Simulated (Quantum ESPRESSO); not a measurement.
# Monolayer GeSe, strain +4 %: surface electronic structure, part 6 of 6

How far below the vacuum do the levels of monolayer GeSe, strain +4 % lie, and where along the normal do they sit?

Quantum ESPRESSO 7.5; DFT, PBEsol, plane waves, ultrasoft GBRV pseudopotentials, scalar-relativistic.

So far: Set-up; Relaxation; Self-consistent run; Planar potential and vacuum level; Projected DOS and spectra; Bands by layer.

### Step 6. Bands by layer (continued)

Peaks of A(k,E) at the labelled points: for each region the eleven nearest the zero at most, each over 6 % of that point's highest, and the highest may be left out; weight and spread sum the levels within three half widths or 0.3 eV, so near peaks share levels. Peaks of the spectral function, the first 40 of 84 rows:

```
point  weight on  E (eV)  A (1/eV)  weight near the peak  rms spread of levels (eV)
    X      total   -2.74     4.441                     2                          0
    X      total   -1.98     4.488                     2                          0
    X      total   -0.84      4.37                     2                          0
    X      total    1.74     4.487                     2                          0
    X      total    2.42      4.53                     2                          0
    X      total    3.64     4.338                     2                          0
    X        top   -2.74     0.985                 0.442                          0
    X        top   -1.98      1.02                 0.453                          0
    X        top   -0.84     1.145                 0.526                          0
    X        top    1.74     1.103                 0.491                          0
    X        top    2.42     1.088                 0.478                          0
    X        top    3.64     1.293                 0.599                          0
    X     middle   -2.74     1.173                 0.534                          0
    X     middle   -1.98      0.94                 0.416                          0
    X     middle   -0.84     0.802                 0.366                          0
    X     middle    1.74      0.63                 0.281                          0
    X     middle    2.42     0.623                 0.275                          0
    X     middle    3.64      0.57                 0.263                          0
    Γ      total   -3.62     2.358                     1                          0
    Γ      total   -3.04     2.798                     2                      0.139
    Γ      total    -2.8     2.752                     2                      0.139
    Γ      total    -1.3     3.698                     2                      0.064
    Γ      total    -0.2     2.248                     1                          0
    Γ      total    1.98     2.329                     1                          0
    Γ      total    2.62     2.478                     1                          0
    Γ      total    3.12     2.467                     1                          0
    Γ      total     3.9     2.418                     1                          0
    Γ      total    4.54     2.484                     1                          0
    Γ      total    5.22     3.145                     3                      0.146
    Γ        top   -3.64     0.692                 0.304                          0
    Γ        top   -3.06     0.543                 0.369                      0.139
    Γ        top    -2.8     0.512                 0.369                      0.139
    Γ        top    -1.3     0.946                  0.51                      0.063
    Γ        top    -0.2     0.726                 0.327                          0
    Γ        top    1.98      0.72                 0.319                          0
    Γ        top    2.62     0.481                 0.184                          0
    Γ        top    3.12     0.536                 0.219                          0
    Γ        top     3.9     0.458                 0.185                          0
    Γ        top    4.54     0.531                 0.213                          0
    Γ        top    5.22     0.728                 0.678                      0.149
```

States with weight above 0.08 nearest the zero at X of the zone, within the window kept, -6.9 to 5.5 eV (levels that the program groups as degenerate share a row):

```
E (eV)  weight, total  weight, top  weight, middle
 -2.74           2.00         0.44            0.53
 -1.98           2.00         0.45            0.42
 -0.84           2.00         0.53            0.37
  1.75           2.00         0.49            0.28
  2.42           2.00         0.48            0.28
  3.65           2.00         0.60            0.26
```

States with weight above 0.08 nearest the zero at Γ of the zone, within the window kept, -6.9 to 5.5 eV (levels that the program groups as degenerate share a row):

```
E (eV)  weight, total  weight, top  weight, middle
 -3.63           1.00         0.30            0.23
 -3.06           1.00         0.19            0.24
 -2.78           1.00         0.18            0.20
 -1.37           1.00         0.24            0.08
 -1.24           1.00         0.27            0.08
 -0.20           1.00         0.33            0.20
  1.99           1.00         0.32            0.16
  2.61           1.00         0.18            0.23
  3.12           1.00         0.22            0.17
  3.90           1.00         0.18            0.21
```

States with weight above 0.08 nearest the zero at Y of the zone, within the window kept, -6.9 to 5.5 eV (levels that the program groups as degenerate share a row):

```
E (eV)  weight, total  weight, top  weight, middle
 -2.28           2.00         0.60            0.54
 -1.79           2.00         0.40            0.32
 -0.39           2.00         0.41            0.44
  1.82           2.00         0.53            0.19
  3.05           2.00         0.46            0.28
  3.52           2.00         0.61            0.28
```

States with weight above 0.08 nearest the zero at S of the zone, within the window kept, -6.9 to 5.5 eV (levels that the program groups as degenerate share a row):

```
E (eV)  weight, total  weight, top  weight, middle
 -4.15           2.00         0.39            0.45
 -3.21           2.00         0.50            0.30
 -1.16           2.00         0.66            0.35
  3.46           2.00         0.57            0.44
  4.84           2.00         0.40            0.41
```

### Step 7. What came out

```json
{"ionisation potential": "4.99 eV", "electron affinity (Kohn–Sham)": "3.62 eV"}
```

The valence top of monolayer GeSe, strain +4 % lies 4.99 eV below the vacuum and the lowest empty level 3.62 eV. The gap on the path is direct at a point between Γ and Y. At 21.2 eV the valence spectrum has its highest listed peaks within 10.8 eV at 0.6 eV (Se 4p), 2.2 eV (Se 4p) and 3.0 eV (Se 4p). At 1486.7 eV the valence spectrum has its highest listed peaks within 13 eV at 0.6 eV (Se 4p), 2.2 eV (Se 4p), 3.0 eV (Se 4p), 7.6 eV (Ge 4s) and 12.6 eV (Se 4s). The shell named is the one with most of the intensity, cross sections included, not always the one with most states there. In the main run, from 1486.7 eV towards hard X-rays the Se 4s share grows by 30 points, as its cross section falls more slowly with photon energy than those of the shells it gains on. The strain counts from the parent's lattice, not from this functional's own. Where the k-mesh misses a band edge that the path finds, ionisation potential and affinity are moved to the path's edges (step: bands potential). Semilocal functionals put filled localised shells such as Ge 3d too near the top of the filled states. The affinity uses the Kohn–Sham gap, which is too small, so the true affinity is lower and the true ionisation potential usually higher.

Wall times in the study that this comes from, which may hold more runs than are used here (GeSe, 4 atoms, cutoff 544.2 eV), on shared hosts:

| program | run | level | k-mesh | hardware | wall time |
| --- | --- | --- | --- | --- | --- |
| Quantum ESPRESSO's pw.x | relaxation of atoms | PBEsol+D3(BJ) | 6×6×1 | 4 MPI ranks of Arm Neoverse V1 | 5.8 min |
| Quantum ESPRESSO's pw.x | SCF | PBEsol | 8×6×1 | 4 MPI ranks of Arm Neoverse V1 | 40 s |
| Quantum ESPRESSO's pp.x and average.x | post-processing | PBEsol | 8×6×1 | 1 thread of Arm Neoverse V1 | 2.3 s |
| Quantum ESPRESSO's projwfc.x | projections | PBEsol | 8×6×1 | 4 MPI ranks of Arm Neoverse V1 | 1.3 s |
| Quantum ESPRESSO's pw.x | bands at fixed density | PBEsol | – | 4 MPI ranks of Arm Neoverse V1 | 78 s |

Each time is that of one step. Some steps read the files of earlier runs, which need not all be listed here.

[Logs are printed without paths, hosts, clocks, repeated set-up lines and the standing remarks that a program may print on its own settings, such as how far it seeks lower states.]

[Hosts, paths, dates, database ids (printed as entryN), source tags and the programs' standing remarks are cut or masked in the printed files.]

[Maps of the electrostatic potential energy from the unnamed code leave out the sawtooth potential of an applied field or a dipole correction, so their vacuum need not be flat; work functions include it.]
